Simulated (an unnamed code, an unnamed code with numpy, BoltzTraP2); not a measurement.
# Band extrema and thermoelectric coefficients of PbO (Litharge), part 3 of 4

Wanted: the gap, valleys, effective masses and constant-relaxation-time transport of PbO (Litharge).

unnamed code; DFT LDA, scalar-relativistic, plane waves, PAW.

So far, gap on the ground-state mesh (eV): step 2 (a first look on a coarse mesh) 1.12; step 3 (relaxing the atoms, k-mesh 8×8×6, smearing width 0.02 eV) 1.29; step 7 (k-mesh 8×8×6, smearing width 0.01 eV, other band count) 1.29.

The database entry behind the starting cell differs from later determinations by our own check (an axis about 0.4 % long against later determinations), so it need not match the best structure at ambient conditions.

## (8) Transport from the interpolated bands (continued)

Rigid bands, constant relaxation time; rows that the mesh does not resolve are left out; y agrees with x. Transport, by row, the first 40 of 48 rows:

```
T (K)  doping (cm^-3, + holes)  mu - E_VBM (eV)  S x (uV/K)  S z (uV/K)  sigma/tau x (1/(Ω m s))  sigma/tau z (1/(Ω m s))  kappa_e/tau x (W/(m K s))  kappa_e/tau z (W/(m K s))  S² sigma/tau x (W/(m K² s))  S² sigma/tau z (W/(m K² s))  R_H, B along z (cm³/C)  Lorenz number (1e-8 V²/K²)  conductivity mass (m_e)  minority/majority carriers  mean S with tau ~ 1/DOS (uV/K)
  300                 -1.00e21            1.825       -27.7       -22.8                  6.69e19                  4.92e19                    4.87e14                    3.61e14                      5.14e10                      2.57e10                -0.00615                        2.43                    0.462                    7.60e-32                              -7
  300                 -3.00e20            1.565       -37.6       -39.1                  2.31e19                  1.78e19                    1.65e14                    1.27e14                      3.27e10                      2.73e10                 -0.0204                        2.38                    0.396                    5.80e-27                           -19.6
  300                 -1.00e20            1.424       -73.2       -75.1                  8.42e18                  6.31e18                    5.66e13                    4.25e13                      4.52e10                      3.56e10                 -0.0618                        2.24                    0.365                    4.20e-24                           -45.1
  300                 -3.00e19            1.341      -139.5        -142                  2.66e18                  1.95e18                    1.62e13                    1.20e13                      5.18e10                      3.93e10                  -0.207                        2.04                    0.349                    3.40e-22                           -98.8
  300                 -1.00e19            1.296      -219.7      -222.3                  9.06e17                  6.56e17                    5.20e12                    3.83e12                      4.37e10                      3.24e10                  -0.622                        1.92                    0.343                    5.90e-21                          -172.2
  300                 -3.00e18            1.258      -317.8      -320.4                  2.74e17                  1.98e17                    1.53e12                    1.12e12                      2.77e10                      2.03e10                   -2.07                        1.87                     0.34                    8.40e-20                          -267.2
  300                 -1.00e18            1.228      -410.8      -413.4                  9.16e16                  6.60e16                    5.06e11                    3.72e11                      1.54e10                      1.13e10                   -6.21                        1.85                    0.339                    8.10e-19                          -359.2
  300                 -1.00e17            1.168      -608.4        -611                  9.17e15                  6.60e15                    5.05e10                    3.71e10                       3.39e9                       2.46e9                   -62.1                        1.84                    0.339                    8.40e-17                          -556.4
  300                  1.00e17           0.2107       874.9       864.7                  9.96e14                  1.93e15                     4.97e9                     8.19e9                       7.62e8                       1.44e9                    49.4                        1.54                     2.16                    8.40e-17                           880.1
  300                  1.00e18           0.1511       676.5       666.2                  9.96e15                  1.93e16                    4.97e10                    8.20e10                       4.56e9                       8.57e9                    4.94                        1.54                     2.16                    8.40e-19                           681.6
  300                  3.00e18           0.1226       581.8       571.6                  2.99e16                  5.79e16                    1.49e11                    2.46e11                      1.01e10                      1.89e10                    1.65                        1.54                     2.15                    9.30e-20                             587
  300                  1.00e19           0.0912       478.1       467.7                  9.97e16                  1.93e17                    4.99e11                    8.23e11                      2.28e10                      4.23e10                   0.496                        1.55                     2.15                    8.30e-21                           483.3
  300                  3.00e19            0.062       383.5       372.9                  3.00e17                  5.80e17                    1.51e12                    2.49e12                      4.41e10                      8.06e10                   0.167                        1.56                     2.15                    8.90e-22                           388.6
  300                  1.00e20           0.0278       280.1       268.7                  1.00e18                  1.94e18                    5.19e12                    8.56e12                      7.89e10                      1.40e11                  0.0514                         1.6                     2.14                    7.10e-23                             285
  300                  3.00e20          -0.0101       186.8         173                  3.10e18                  5.85e18                    1.70e13                    2.80e13                      1.08e11                      1.75e11                  0.0184                        1.72                      2.1                    5.50e-24                           190.3
  300                  1.00e21          -0.0852        90.9        73.9                  1.21e19                  2.00e19                    7.72e13                    1.21e14                      1.00e11                      1.09e11                 0.00608                        2.07                     1.91                    9.00e-26                            87.3
  600                 -1.00e21            1.816       -51.5       -45.2                  6.65e19                  4.88e19                    9.67e14                    7.05e14                      1.77e11                      9.98e10                -0.00618                        2.42                    0.465                    3.50e-16                             -10
  600                 -3.00e20            1.556       -76.4       -77.1                  2.28e19                  1.75e19                    3.16e14                    2.38e14                      1.33e11                      1.04e11                 -0.0205                         2.3                    0.402                    1.80e-13                           -38.3
  600                 -1.00e20            1.407      -132.8      -135.3                  8.19e18                  6.18e18                    1.02e14                    7.70e13                      1.44e11                      1.13e11                 -0.0618                        2.08                    0.375                    9.60e-12                           -89.9
  600                 -3.00e19            1.306      -218.6      -221.7                  2.55e18                  1.90e18                    2.95e13                    2.22e13                      1.22e11                      9.32e10                  -0.207                        1.94                    0.363                    2.20e-10                          -169.1
  600                 -1.00e19            1.238      -307.4      -310.6                  8.60e17                  6.37e17                    9.68e12                    7.26e12                      8.13e10                      6.15e10                  -0.621                        1.88                    0.359                     2.50e-9                          -255.1
  600                 -3.00e18            1.171        -409      -412.3                  2.59e17                  1.92e17                    2.89e12                    2.16e12                      4.34e10                      3.26e10                   -2.07                        1.86                    0.357                     3.00e-8                          -355.6
  600                 -1.00e18            1.113        -503      -506.4                  8.66e16                  6.39e16                    9.60e11                    7.20e11                      2.19e10                      1.64e10                   -6.21                        1.86                    0.357                     2.80e-7                          -449.3
  600                 -1.00e17           0.9934      -701.2      -704.5                  8.66e15                  6.39e15                    9.60e10                    7.21e10                       4.26e9                       3.17e9                   -62.1                        1.86                    0.356                     2.80e-5                          -647.2
  600                  1.00e17           0.4521       937.7       916.2                  1.16e15                  1.97e15                    1.28e10                    1.73e10                       1.02e9                       1.66e9                    58.9                        1.67                     1.97                     2.80e-5                           929.4
  600                  1.00e18            0.333       739.8         718                  1.16e16                  1.97e16                    1.19e11                    1.66e11                       6.35e9                      1.02e10                    5.91                        1.57                     1.97                     2.80e-7                           735.9
  600                  3.00e18           0.2761       645.1       623.3                  3.48e16                  5.92e16                    3.57e11                    4.99e11                      1.45e10                      2.30e10                    1.97                        1.57                     1.97                     3.10e-8                           641.3
  600                  1.00e19           0.2135       541.4       519.5                  1.16e17                  1.97e17                    1.19e12                    1.67e12                      3.41e10                      5.33e10                   0.591                        1.57                     1.97                     2.80e-9                           537.5
  600                  3.00e19           0.1558       446.7       424.8                  3.50e17                  5.92e17                    3.60e12                    5.02e12                      6.97e10                      1.07e11                   0.197                        1.58                     1.96                    3.10e-10                           442.7
  600                  1.00e20           0.0903       342.8       320.7                  1.18e18                  1.98e18                    1.22e13                    1.70e13                      1.38e11                      2.03e11                  0.0596                         1.6                     1.95                    2.60e-11                           338.4
  600                  3.00e20           0.0237         248       225.2                  3.63e18                  5.95e18                    3.87e13                    5.37e13                      2.23e11                      3.02e11                  0.0201                        1.65                     1.92                    2.40e-12                           242.4
  600                  1.00e21          -0.0787       144.3       121.2                  1.35e19                  2.01e19                    1.56e14                    2.09e14                      2.81e11                      2.95e11                 0.00613                        1.84                      1.8                    9.90e-14                           135.2
  900                 -1.00e21            1.802       -74.3       -67.7                  6.58e19                  4.80e19                    1.41e15                    1.03e15                      3.63e11                      2.20e11                -0.00621                        2.38                    0.471                    7.30e-11                           -17.8
  900                 -3.00e20            1.537      -114.2      -112.7                  2.23e19                  1.70e19                    4.61e14                    3.37e14                      2.90e11                      2.16e11                 -0.0206                        2.27                    0.412                     7.40e-9                           -58.8
  900                 -1.00e20            1.377      -180.5      -181.7                  7.91e18                  6.00e18                    1.49e14                    1.10e14                      2.58e11                      1.98e11                 -0.0619                        2.07                    0.388                     1.80e-7                          -125.7
  900                 -3.00e19            1.253      -272.6      -274.7                  2.44e18                  1.84e18                    4.35e13                    3.21e13                      1.81e11                      1.39e11                  -0.207                        1.97                    0.378                     2.90e-6                          -215.5
  900                 -1.00e19            1.158      -363.7        -366                  8.21e17                  6.16e17                    1.44e13                    1.06e13                      1.09e11                      8.25e10                  -0.621                        1.94                    0.374                     2.90e-5                          -305.6
  900                 -3.00e18            1.062        -466      -468.4                  2.47e17                  1.85e17                    4.33e12                    3.24e12                      5.37e10                      4.06e10                   -2.07                        1.95                    0.373                     3.40e-4                          -407.6
  900                 -1.00e18           0.9759      -559.3      -560.9                  8.27e16                  6.20e16                    1.55e12                    1.24e12                      2.59e10                      1.95e10                   -6.19                        2.12                    0.373                      0.0031                          -501.4
  900                 -1.00e17           0.8139      -683.7      -633.6                  1.06e16                  8.20e15                    1.13e12                    1.50e12                       4.96e9                       3.29e9                   -46.6                        14.2                        -                         0.2                          -673.5
```

Mean of the diagonal. Table of Seebeck coefficient by p-type doping:

```
p-type doping (cm^-3)  300 K (μV/K)  600 K (μV/K)  900 K (μV/K)
               1.0e17           872           930            34
               1.0e18           673           733           736
               3.0e18           578           638           668
               1.0e19           475           534           567
               3.0e19           380           439           472
               1.0e20           276           336           368
               3.0e20           182           240           273
               1.0e21          85.2           137           168
```

The density of states has structure finer than the step of the table below, so its rows give means over 0.2 eV, whole bins alone (the curve runs from -1.5 to 2.78 eV). Peaks (eV: height): -1.42: 6.02, -0.84: 2.51.

Density of states against energy, zero at the valence-band maximum; means over each step:

energy (eV), density of states (states/eV/cell) and a bar:
```
     -1.4       5.27 ##############################
     -1.2       3.92 ######################
     -1.0       1.97 ###########
     -0.8       1.88 ###########
     -0.6       1.16 #######
     -0.4       0.88 #####
     -0.2       0.78 ####
      0.0       0.46 ###
      0.2       0.00 
      0.4       0.00 
      0.6       0.00 
      0.8       0.00 
      1.0       0.00 
      1.2       0.00 
      1.4       0.07 
      1.6       0.15 #
      1.8       0.30 ##
      2.0       0.46 ###
      2.2       0.62 ####
      2.4       1.51 #########
      2.6       1.87 ###########
```

The hot, lightly doped rows show conduction by both carriers. Its onset is set by the gap, which a semilocal level does not get right.

Settings: bands on 14×14×12 points, 1601 star functions (5 a point), sums on 81×81×63; no shift of the gap.

(Part 3 of 4 ends here.)

Simulated data, not a measurement (program: the unnamed code with numpy).

Wall times in the study that this comes from, which may hold more runs than are used here (unnamed code, LDA, PbO, 4 atoms, cutoff 420 eV), all on 4 threads of Arm Neoverse V2, shared host:

| run | k-mesh | dense mesh | runs | wall time |
| --- | --- | --- | --- | --- |
| SCF | 4×4×4 | – | 1 | 1.1 s |
| relaxation of atoms | 8×8×6 | – | 1 | 7 s |
| SCF, dense-mesh levels and bands, from a saved state | 8×8×6 | 14×14×12 | 1 | 6.6 s |
| SCF and states at listed k-points, from a saved state | 8×8×6 | – | 3 | 1.9 to 4.7 s each |

[Launcher and loader lines and one remark on files are left out of these logs.]

[Logs are printed without paths, hosts, clocks, repeated set-up lines and the standing remarks that a program may print on its own settings, such as how far it seeks lower states.]

[Hosts, paths, dates, database ids (printed as entryN), source tags and the programs' standing remarks are cut or masked in the printed files.]
